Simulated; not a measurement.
**The complex V_O-Pb_Li in Li2O (Fm-3m) at charge −1**

Aim: the structure, spin and electronic states of V_O-Pb_Li in Li2O (Fm-3m) with charge −1. The model is a cell of 81 host atoms with 1 site emptied and Pb put on another atom's site.

Program: an electronic-structure code. Level of theory: plane-wave PAW DFT, PBEsol; relaxation and single points of a defect supercell at fixed charge in a uniform background. Results are calculated unless marked as measured.

## Step 1: Starting point

The cell holds 80 atoms: 53 Li, 26 O and 1 Pb. Cell: a = 9.712 Å, b = 9.712 Å, c = 9.712 Å, α = 60.0°, β = 60.0°, γ = 60.0°. It derives from Li2O (space group Fm-3m). Nearest the centre at fractional (0.625, 0.292, 0.625): Pb31 at 0.99 Å, Li62 at 1.90 Å, Li68 at 1.90 Å, Li44 at 1.90 Å, Li58 at 2.49 Å, O63 at 2.49 Å, Li40 at 2.49 Å, O45 at 2.49 Å. The cell carries charge −1.

Known beforehand: the electronic dielectric constant, 2.94, and the static one, 7.44, from a response run on this crystal (DFPT, PBEsol) at that run's own cell.

The cell's shortest repeat is 9.7 Å.

The run is spin-polarised, with the moment locked to 2 μB.

## Step 2: Geometry, PBEsol

Each atom starts 0.05 Å or so off its site in a random direction: a symmetric start keeps its symmetry, and would miss off-centre moves and Jahn–Teller distortions. Forces are taken at one point at (¼, ¼, ¼). The cell holds 1 electron more than the neutral one, with a uniform background that keeps it neutral on the whole. The moment is locked at 2 μB to get this spin state; other moments, where tried, are runs of their own.

File qm1_M2.relax/input.yaml:

```yaml
crystal:
  lattice:
    - [0.0, 6.86718926, 6.86718926]
    - [6.86718926, 0.0, 6.86718926]
    - [6.86718926, 6.86718926, 0.0]
  atoms:
    - { symbol: Li, position: [0.25, 0.25, 0.25] }
    - { symbol: Li, position: [0.08333333, 0.08333333, 0.08333333] }
    - { symbol: O, position: [0.0, 0.0, 0.0] }
    - { symbol: Li, position: [0.25, 0.25, 0.58333333] }
    - { symbol: Li, position: [0.08333333, 0.08333333, 0.41666667] }
    - { symbol: O, position: [0.0, 0.0, 0.33333333] }
    - { symbol: Li, position: [0.25, 0.25, 0.91666667] }
    - { symbol: Li, position: [0.08333333, 0.08333333, 0.75] }
    - { symbol: O, position: [0.0, 0.0, 0.66666667] }
    - { symbol: Li, position: [0.25, 0.58333333, 0.25] }
    - { symbol: Li, position: [0.08333333, 0.41666667, 0.08333333] }
    - { symbol: O, position: [0.0, 0.33333333, 0.0] }
    - { symbol: Li, position: [0.25, 0.58333333, 0.58333333] }
    - { symbol: Li, position: [0.08333333, 0.41666667, 0.41666667] }
    - { symbol: O, position: [0.0, 0.33333333, 0.33333333] }
    - { symbol: Li, position: [0.25, 0.58333333, 0.91666667] }
    - { symbol: Li, position: [0.08333333, 0.41666667, 0.75] }
    - { symbol: O, position: [0.0, 0.33333333, 0.66666667] }
    - { symbol: Li, position: [0.25, 0.91666667, 0.25] }
    - { symbol: Li, position: [0.08333333, 0.75, 0.08333333] }
    - { symbol: O, position: [0.0, 0.66666667, 0.0] }
    - { symbol: Li, position: [0.25, 0.91666667, 0.58333333] }
    - { symbol: Li, position: [0.08333333, 0.75, 0.41666667] }
    - { symbol: O, position: [0.0, 0.66666667, 0.33333333] }
    - { symbol: Li, position: [0.25, 0.91666667, 0.91666667] }
    - { symbol: Li, position: [0.08333333, 0.75, 0.75] }
    - { symbol: O, position: [0.0, 0.66666667, 0.66666667] }
    - { symbol: Li, position: [0.58333333, 0.25, 0.25] }
    - { symbol: Li, position: [0.41666667, 0.08333333, 0.08333333] }
    - { symbol: O, position: [0.33333333, 0.0, 0.0] }
    - { symbol: Pb, position: [0.58333333, 0.25, 0.58333333] }
    - { symbol: Li, position: [0.41666667, 0.08333333, 0.41666667] }
    - { symbol: O, position: [0.33333333, 0.0, 0.33333333] }
    - { symbol: Li, position: [0.58333333, 0.25, 0.91666667] }
    - { symbol: Li, position: [0.41666667, 0.08333333, 0.75] }
    - { symbol: O, position: [0.33333333, 0.0, 0.66666667] }
    - { symbol: Li, position: [0.58333333, 0.58333333, 0.25] }
    - { symbol: Li, position: [0.41666667, 0.41666667, 0.08333333] }
    - { symbol: O, position: [0.33333333, 0.33333333, 0.0] }
    - { symbol: Li, position: [0.58333333, 0.58333333, 0.58333333] }
    - { symbol: Li, position: [0.41666667, 0.41666667, 0.41666667] }
    - { symbol: O, position: [0.33333333, 0.33333333, 0.33333333] }
    - { symbol: Li, position: [0.58333333, 0.58333333, 0.91666667] }
    - { symbol: Li, position: [0.41666667, 0.41666667, 0.75] }
    - { symbol: O, position: [0.33333333, 0.33333333, 0.66666667] }
    - { symbol: Li, position: [0.58333333, 0.91666667, 0.25] }
    - { symbol: Li, position: [0.41666667, 0.75, 0.08333333] }
    - { symbol: O, position: [0.33333333, 0.66666667, 0.0] }
    - { symbol: Li, position: [0.58333333, 0.91666667, 0.58333333] }
    - { symbol: Li, position: [0.41666667, 0.75, 0.41666667] }
    - { symbol: O, position: [0.33333333, 0.66666667, 0.33333333] }
    - { symbol: Li, position: [0.58333333, 0.91666667, 0.91666667] }
    - { symbol: Li, position: [0.41666667, 0.75, 0.75] }
    - { symbol: O, position: [0.33333333, 0.66666667, 0.66666667] }
    - { symbol: Li, position: [0.91666667, 0.25, 0.25] }
    - { symbol: Li, position: [0.75, 0.08333333, 0.08333333] }
    - { symbol: O, position: [0.66666667, 0.0, 0.0] }
    - { symbol: Li, position: [0.91666667, 0.25, 0.58333333] }
    - { symbol: Li, position: [0.75, 0.08333333, 0.41666667] }
    - { symbol: O, position: [0.66666667, 0.0, 0.33333333] }
    - { symbol: Li, position: [0.91666667, 0.25, 0.91666667] }
    - { symbol: Li, position: [0.75, 0.08333333, 0.75] }
    - { symbol: O, position: [0.66666667, 0.0, 0.66666667] }
    - { symbol: Li, position: [0.91666667, 0.58333333, 0.25] }
    - { symbol: Li, position: [0.75, 0.41666667, 0.08333333] }
    - { symbol: O, position: [0.66666667, 0.33333333, 0.0] }
    - { symbol: Li, position: [0.91666667, 0.58333333, 0.58333333] }
    - { symbol: Li, position: [0.75, 0.41666667, 0.41666667] }
    - { symbol: O, position: [0.66666667, 0.33333333, 0.33333333] }
    - { symbol: Li, position: [0.91666667, 0.58333333, 0.91666667] }
    - { symbol: Li, position: [0.75, 0.41666667, 0.75] }
    - { symbol: Li, position: [0.91666667, 0.91666667, 0.25] }
    - { symbol: Li, position: [0.75, 0.75, 0.08333333] }
    - { symbol: O, position: [0.66666667, 0.66666667, 0.0] }
    - { symbol: Li, position: [0.91666667, 0.91666667, 0.58333333] }
    - { symbol: Li, position: [0.75, 0.75, 0.41666667] }
    - { symbol: O, position: [0.66666667, 0.66666667, 0.33333333] }
    - { symbol: Li, position: [0.91666667, 0.91666667, 0.91666667] }
    - { symbol: Li, position: [0.75, 0.75, 0.75] }
    - { symbol: O, position: [0.66666667, 0.66666667, 0.66666667] }
  host:
    repeats: [3, 3, 3]
    atoms:
      - { symbol: Li, position: [0.75, 0.75, 0.75] }
      - { symbol: Li, position: [0.25, 0.25, 0.25] }
      - { symbol: O, position: [0.0, 0.0, 0.0] }
total_charge: -1
basis:
  ecutwfc: 420
  xc_grid: 2
hamiltonian:
  xc: pbesol
  pseudopotentials: { kind: paw, paw: { folder: soft_1 }, xc_functional: pbe }
kpoints:
  mp_grid: { grid: [1, 1, 1], shift: [0.25, 0.25, 0.25] }
magnetization:
  spin_polarized: true
  initial_magnetization: 2
  spin_locking: { lock_magnetization: hard }
scf:
  occupations: { method: fixed }
  max_iter: 60
output:
  forces: true
  charged_corrections:
    epsilon: 2.94
    static_epsilon: 7.44
    defect_position: [0.625, 0.291667, 0.625]
relax:
  f_tol: 0.02
  max_steps: 80
  random_displacement: { amplitude: 0.05, seed: 6906 }
checkpoint:
  write: "../qm1_M2.relax.run"
  compress: false
  write_wavefunctions: true
  write_every: 100000
```

The run is started by

```console
dft run input.yaml --threads 4 --pin off --max-ram 7536MiB --backend cpu --events-out ev --progress --plain --runs-dir out
```

Numbers of over 12 decimals in the logs are rounded to 6 here.

The log of the run:

```text
[... repeated set-up lines and file paths are left out, and long positions are rounded to six places ...]
Engine: dft, aarch64-unknown-linux-gnu
Pseudopotentials: kind: paw
Pseudopotential: Li, paw, valence charge 3, recommended cutoff 420 eV (normal), soft_1/Li.paw
Pseudopotential: O, paw, valence charge 6, recommended cutoff 420 eV (normal), soft_1/O.paw
Pseudopotential: Pb, paw, valence charge 14, recommended cutoff 420 eV (normal), soft_1/Pb.paw
Functional definition: PBEsol
  exchange = pbesol_x
  correlation = pbesol_c
Crystal: 80 atoms, lattice volume = 647.690 Å³
Basis set: ecut = 420 eV, 12627 PW (Γ), exchange–correlation on 144×144×144 points (8 copies of the dense FFT grid, shifted against one another)
Bands: 246, of which v1, the nominal top of the filled ones, is band 165 counted from 1 (164 counted from 0)
Symmetry: 1 space group operations
k-points: 1
Non-local potential: Li, projectors of the file, l = 0: 3, l = 1: 2, l = 2: 1
Non-local potential: O, projectors of the file, l = 0: 2, l = 1: 2, l = 2: 1
Non-local potential: Pb, projectors of the file, l = 0: 2, l = 1: 2, l = 2: 2, l = 3: 1
PAW form: soft (Blöchl's): semilocal exchange-correlation on the pseudo side does not see the compensation charge
PAW frozen core: O, regenerated for the run's functional, and the local potential with it (the file was generated under x = pbe(κ = 0.804, μ = 0.219515), c = pbe(β = 0.066725))
PAW frozen core: Pb, regenerated for the run's functional, and the local potential with it (the file was generated under x = pbe(κ = 0.804, μ = 0.219515), c = pbe(β = 0.066725))
PAW one-centre angular grid: Li, 110 points (default); XC on 64 Gauss nodes
PAW one-centre angular grid: O, 110 points (default); XC on 64 Gauss nodes
PAW one-centre angular grid: Pb, 590 points (default); XC on 64 Gauss nodes
Initial density: superposition of atomic densities (chi_scale 0.1, normalization cell, long waves kept (reshape's long-wave potential 0.18 eV rms))
Starting moments: Σ|m| = 2 μB on 80 of 80 sites
Initial wavefunctions: pseudopotential atomic-orbital guess
Functional: x = pbesol(κ = 0.804, μ = 0.123457), c = pbesol(β = 0.046)
SCF iter   1: F=—  HF=-37157.132796 eV  |F-HF|=—  |Δ(HF+E_count)|=         —  Δρ=2.82e-2 (↑2.51e-2 ↓2.82e-2)  dr2=2.07e1  dr2_m=1.57e-1  M=2.000 μB ∫|m|=2.008 μB  β_m=0.30  ethr=3.10e-3  ⟨swp⟩=5.0  Hψ=1678  notcnv=0  defer=152
preconditioner: auto → Resta (q_TF=auto, 2.438 Å⁻¹)  ε∞=3.0  [insulator: Δε(μ)=0.368 eV  Ē_g=15.540 eV  n_scr=168 (ndim 8)  ℏωp=21.7 eV  f_vac=0.000  ε∞_Penn≈3.0]
spin=Collinear: Resta preconditioning applied to the charge; magnetization (m = ρ↑ − ρ↓) channel mixes plain (no charge-response kernel on spin).
SCF iter   2: F=—  HF=-37155.075264 eV  |F-HF|=—  |Δ(HF+E_count)|=    2.06e0  Δρ=1.91e-2 (↑1.62e-2 ↓1.91e-2)  dr2=6.33e0  dr2_m=7.91e-2  M=2.000 μB ∫|m|=2.007 μB  β_m=0.47  ethr=3.10e-3  ⟨swp⟩=3.0  Hψ=687  notcnv=0  defer=155
SCF iter   3: F=—  HF=-37156.148170 eV  |F-HF|=—  |Δ(HF+E_count)|=    1.07e0  Δρ=8.74e-3 (↑7.59e-3 ↓8.74e-3)  dr2=1.39e0  dr2_m=9.41e-3  M=2.000 μB ∫|m|=2.024 μB  β_m=0.56  ethr=1.92e-3  ⟨swp⟩=3.0  Hψ=512  notcnv=0  defer=156
SCF iter   4: F=—  HF=-37156.354769 eV  |F-HF|=—  |Δ(HF+E_count)|=   2.07e-1  Δρ=2.36e-3 (↑2.36e-3 ↓2.30e-3)  dr2=1.46e-1  dr2_m=2.37e-3  M=2.000 μB ∫|m|=2.062 μB  β_m=0.54  ethr=4.21e-4  ⟨swp⟩=3.0  Hψ=680  notcnv=0  defer=156
SCF iter   5: F=—  HF=-37156.350661 eV  |F-HF|=—  |Δ(HF+E_count)|=   4.11e-3  Δρ=9.61e-4 (↑9.61e-4 ↓8.34e-4)  dr2=1.76e-2  dr2_m=8.85e-4  M=2.000 μB ∫|m|=2.067 μB  β_m=0.75  ethr=4.43e-5  ⟨swp⟩=3.0  Hψ=652  notcnv=0  defer=158
SCF iter   6: F=—  HF=-37156.364684 eV  |F-HF|=—  |Δ(HF+E_count)|=   1.40e-2  Δρ=5.78e-4 (↑5.63e-4 ↓5.78e-4)  dr2=6.49e-3  dr2_m=7.57e-5  M=2.000 μB ∫|m|=2.069 μB  β_m=0.63  ethr=5.32e-6  ⟨swp⟩=3.5  Hψ=661  notcnv=0  defer=158
SCF iter   7: F=—  HF=-37156.364542 eV  |F-HF|=—  |Δ(HF+E_count)|=   1.42e-4  Δρ=1.17e-4 (↑1.05e-4 ↓1.17e-4)  dr2=1.66e-4  dr2_m=2.16e-5  M=2.000 μB ∫|m|=2.068 μB  β_m=0.75  ethr=1.97e-6  ⟨swp⟩=2.0  Hψ=720  notcnv=0  defer=158
SCF iter   8: F=—  HF=-37156.364690 eV  |F-HF|=—  |Δ(HF+E_count)|=   1.48e-4  Δρ=6.44e-5 (↑6.44e-5 ↓5.01e-5)  dr2=7.50e-5  dr2_m=3.75e-6  M=2.000 μB ∫|m|=2.068 μB  β_m=0.72  ethr=5.03e-8  ⟨swp⟩=3.0  Hψ=645  notcnv=0  defer=158
SCF iter   9: F=—  HF=-37156.364693 eV  |F-HF|=—  |Δ(HF+E_count)|=   3.72e-6  Δρ=2.65e-5 (↑2.30e-5 ↓2.65e-5)  dr2=1.09e-5  dr2_m=8.30e-7  M=2.000 μB ∫|m|=2.068 μB  β_m=0.70  ethr=2.27e-8  ⟨swp⟩=2.5  Hψ=642  notcnv=0  defer=158
SCF iter  10: F=—  HF=-37156.364695 eV  |F-HF|=—  |Δ(HF+E_count)|=   1.66e-6  Δρ=8.71e-6 (↑7.80e-6 ↓8.71e-6)  dr2=7.83e-7  dr2_m=1.98e-7  M=2.000 μB ∫|m|=2.068 μB  β_m=0.74  ethr=3.03e-9  ⟨swp⟩=4.5  Hψ=1217  notcnv=0
SCF iter  11: F=—  HF=-37156.364696 eV  |F-HF|=—  |Δ(HF+E_count)|=   5.63e-7  Δρ=3.62e-6 (↑3.62e-6 ↓3.08e-6)  dr2=1.63e-7  dr2_m=4.39e-8  M=2.000 μB ∫|m|=2.068 μB  β_m=0.82  ethr=2.37e-10  ⟨swp⟩=3.5  Hψ=996  notcnv=0
SCF iter  12: F=-37156.364696 eV  HF=-37156.364696 eV  |F-HF|=1.73e-8  |Δ(HF+E_count)|=   1.35e-7  Δρ=1.68e-6 (↑1.68e-6 ↓1.51e-6)  dr2=4.00e-8  dr2_m=4.35e-9  M=2.000 μB ∫|m|=2.068 μB  ethr=4.93e-11  ⟨swp⟩=3.0  Hψ=827  notcnv=0
[...]
relax step  17: F+E_penalty+E_count = -37164.04720506 eV  Δ(F+E_penalty+E_count) = -3.021e-3 eV  max|allowed force component| = 3.320e-2 eV/Å  Δτ_max = 0.0091 Å  (10 SCF iters, accepted)
relax step  18: F+E_penalty+E_count = -37164.05066950 eV  Δ(F+E_penalty+E_count) = -3.464e-3 eV  max|allowed force component| = 4.181e-2 eV/Å  Δτ_max = 0.0239 Å  (8 SCF iters, dr2 threshold 4.16e-7 eV, accepted)
relax step  19: F+E_penalty+E_count = -37164.03491119 eV  Δ(F+E_penalty+E_count) = +1.576e-2 eV  max|allowed force component| = 1.572e-1 eV/Å  Δτ_max = 0.1138 Å  (9 SCF iters, dr2 threshold 6.60e-7 eV, rejected (line search))
relax step  20: F+E_penalty+E_count = -37164.05352281 eV  Δ(F+E_penalty+E_count) = -2.853e-3 eV  max|allowed force component| = 2.352e-2 eV/Å  Δτ_max = 0.0296 Å  (9 SCF iters, accepted)
relax step  21: F+E_penalty+E_count = -37164.05417955 eV  Δ(F+E_penalty+E_count) = -6.567e-4 eV  max|allowed force component| = 2.700e-2 eV/Å  Δτ_max = 0.0315 Å  (9 SCF iters, accepted)
[...]
relax step  22: F+E_penalty+E_count = -37164.05481716 eV  Δ(F+E_penalty+E_count) = -6.376e-4 eV  max|allowed force component| = 7.219e-3 eV/Å  Δτ_max = 0.0135 Å  (8 SCF iters, accepted)
NSCF: frozen V_eff on 1 k-points
the band table was solved once a step of the walk had ended and its energy, with any forces and stress, was formed, with the checks that follow a solve (2390 applications of the Hamiltonian). They found nothing against the state; [...]
SCF converged after 8 iterations
Stability checked in part: among states of this total moment the steps that led to this state did not find it unstable. No probe was made; neither looks for a lower state of another moment (fixed_total_moment; see scf.lower_state_search)
Magnetization: 2.0000 μB (166.0000 up, 164.0000 down)
Absolute magnetization: 2.1070 μB (∫|ρ↑−ρ↓|, with the PAW one-centre terms)
Spin contamination: 0.0053 ħ² per cell (⟨S²⟩ above its minimum at these occupations)
Per-site moments (μB) at R_I (Å): [(0.000718444, 0.793706), (8.221431205959413e-5, 0.793109), (-1.1250209622583161e-5, 0.791872), [... 77 left out ...]
Free energy (F): -37164.054817 eV
Harris-Foulkes:  -37164.054817 eV  (|F-HF|=2.06e-9)
Internal energy: -37164.054817 eV  (E = F + TS)
E sigma→0 (E₀):  -37164.054817 eV
Fermi energy:    6.695007 (↑ 6.406270, ↓ 6.695007) eV
--- Per-component energies (eV) ---
  E_band       = -4479.595513
  E_kinetic    = 5672.603463
  E_local      = -15913.863455  (includes V_loc(G=0)·N_el)
  E_nonlocal   = 668.362759
  E_hartree    = 5288.953557
  E_xc         = -2581.100579
  E_vxc        = -3199.094430  (∫ρ·V_xc dr)
  E_paw        = -15534.166812  (= ΣΔE_a)
  E_vpaw       = -2285.544993  (= ΣTr[D̂ρ^β])
  E_aug_tail   = 0.034887  (compensation charges beyond the density's cutoff)
  E_ewald      = -14765.858293
  E_core_change = 0.979656  (= ΣΔE_core)
  E_smearing   = -0.000000  (= −TS)
  E_closure    = 0.000000  (closes the sum)
  E_deformation_potential = -18.112624  (in the stress; not in F)
  Σ components = -37164.054817   (vs F -37164.054817, Δ=0.00e0)
--- Forces (eV/Å), atoms counted from 1 ---
  atom   1  Li    -0.00027080     0.00024255    -0.00030250
  atom   2  Li     0.00081266    -0.00326207     0.00100410
  [... 28 atoms left out ...]
  atom  31  Pb     0.00370382    -0.00721900     0.00411684
  [... 2 atoms left out ...]
  atom  34  Li     0.00044648     0.00251244    -0.00299981
  [... 5 atoms left out ...]
  atom  40  Li    -0.00166473    -0.00463281    -0.00148607
  [... 3 atoms left out ...]
  atom  44  Li     0.00126946     0.00009762     0.00178589
  atom  45  O     -0.00234481    -0.00194745    -0.00164634
  [... 12 atoms left out ...]
  atom  58  Li    -0.00321210     0.00253172     0.00043633
  [... 3 atoms left out ...]
  atom  62  Li    -0.00118085     0.00041076    -0.00156661
  atom  63  O     -0.00004385     0.00013586    -0.00023468
  [... 4 atoms left out ...]
  atom  68  Li     0.00178773    -0.00062613    -0.00024038
  atom  69  O     -0.00270208    -0.00309927    -0.00186692
  [... 11 atoms left out ...]
  max |Σ_I F_I| component: 1.25e-5 eV/Å
--- Charged-cell corrections in eV (Makov–Payne, q = -1.000 e, ε = 7.440) ---
  F (periodic)     = -37164.054817  (uncorrected; the corrections below are reported, never added to it)
  E_corr1          = +0.323047  (monopole, q²α_M/2εL)
  F Makov-Payne    = -37163.731770  (F + E_corr1; no measured alignment; for a localised charge, not one spread in a band: unchecked)
  no potential alignment in this run, which stands beside a crystal: run the host's input off dft write-host-input, and read the two finished runs by dft place-levels (neither reads a slab, a wire or a sheet, whose cell leaves a vacuum)
--- Band table (eV) ---
  k-point 0 ↑: bands = ["-39.0775", "-39.0264", "-39.0087", "-39.0002", [... 238 left out ...] "16.5464", "16.5632", "16.6187", "16.6415"]
  k-point 0 ↓: bands = ["-39.0770", "-39.0245", "-39.0085", "-38.9982", [... 238 left out ...] "16.6040", "16.6113", "16.6507", "16.6708"]
--- Relaxed structure (22 steps of the walk, 20 accepted, 0 SCFs on fresh bases) ---
  F+E_penalty+E_count = -37164.05481716 eV   max|allowed force component| = 7.219e-3 eV/Å
  atoms:
    - { symbol: Li, position: [0.250958, 0.246504, 0.250923] }
    - { symbol: Li, position: [0.083990, 0.076821, 0.084042] }
    [... 28 atoms left out ...]
    - { symbol: Pb, position: [0.627504, 0.308166, 0.627486] }
    [... 2 atoms left out ...]
    - { symbol: Li, position: [0.577150, 0.237064, 0.936974] }
    [... 5 atoms left out ...]
    - { symbol: Li, position: [0.571787, 0.609614, 0.571833] }
    [... 3 atoms left out ...]
    - { symbol: Li, position: [0.343907, 0.442578, 0.775111] }
    - { symbol: O, position: [0.289048, 0.340612, 0.682550] }
    [... 12 atoms left out ...]
    - { symbol: Li, position: [0.936988, 0.237041, 0.577141] }
    [... 3 atoms left out ...]
    - { symbol: Li, position: [0.774940, 0.025273, 0.774886] }
    - { symbol: O, position: [0.676182, -0.029970, 0.676170] }
    [... 4 atoms left out ...]
    - { symbol: Li, position: [0.775237, 0.442603, 0.343920] }
    - { symbol: O, position: [0.682542, 0.340581, 0.289222] }
    [... 11 atoms left out ...]
```

It took 4.9 min on 4 threads of Arm Neoverse V2, shared host; peak memory 2.1 GiB; 19 min of CPU time.

The steps of the relaxation:

```tsv
step	energy less that of the first step (eV)	largest force component (eV/Å)
1	0.0000	5.7289
2	-4.2667	2.8144
3	-6.1212	1.1305
4	-6.9460	0.3695
5	-7.4028	0.2452
6	-7.6298	0.2219
7	-7.6714	0.1149
8	-7.6756	0.0381
9	-7.6762	0.0108
10	-7.6763	0.0105
11	-7.6764	0.0044
12	-7.6764	0.0046
13	-7.6768	0.0170
14	-7.6778	0.0352
15	-7.6795	0.0540
16	-7.4611	0.6375
17	-7.6825	0.0332
18	-7.6860	0.0418
19	-7.6702	0.1572
20	-7.6888	0.0235
21	-7.6895	0.0270
22	-7.6901	0.0072
```

Relaxation steps 16, 19 were tried and not accepted.

The atoms that moved most (Å, from the sites as typed, ahead of the random displacement, the mean shift of all atoms taken out):

```tsv
atom	dx	dy	dz	length
Pb31	0.705	0.608	0.705	1.168
Li44	0.353	-0.326	-0.319	0.577
Li68	-0.319	-0.325	0.354	0.577
Li62	-0.225	0.344	-0.225	0.468
Li41	0.009	0.397	0.008	0.398
O45	0.161	-0.194	-0.252	0.356
O69	-0.251	-0.193	0.161	0.355
Li35	0.018	-0.013	0.285	0.286
```

The largest force component ends at 0.0072 eV/Å, within the tolerance of 0.02 eV/Å. The energy fell by 7.69 eV, counted from the randomly displaced start.

Neighbours of the ideal centre at the end:

```tsv
atom	distance (Å)
Pb31	0.188
Li62	2.349
Li44	2.425
Li68	2.426
Li41	2.592
Li34	2.628
Li58	2.628
Li40	2.673
Li35	2.702
Li59	2.703
O63	2.719
```

(Part 1 of 2 ends here.)

[Logs are printed without paths, hosts, clocks, repeated set-up lines and the standing remarks that a program may print on its own settings, such as how far it seeks lower states.]

[Hosts, paths, dates, database ids (printed as entryN), source tags and the programs' standing remarks are cut or masked in the printed files.]

[A defect's name tells the site on which it was built; relaxed atoms can leave that site.]

[For some hosts the program warned that the k-mesh of the response run may be too coarse for force constants and the static dielectric constant; such warnings are not shown here.]
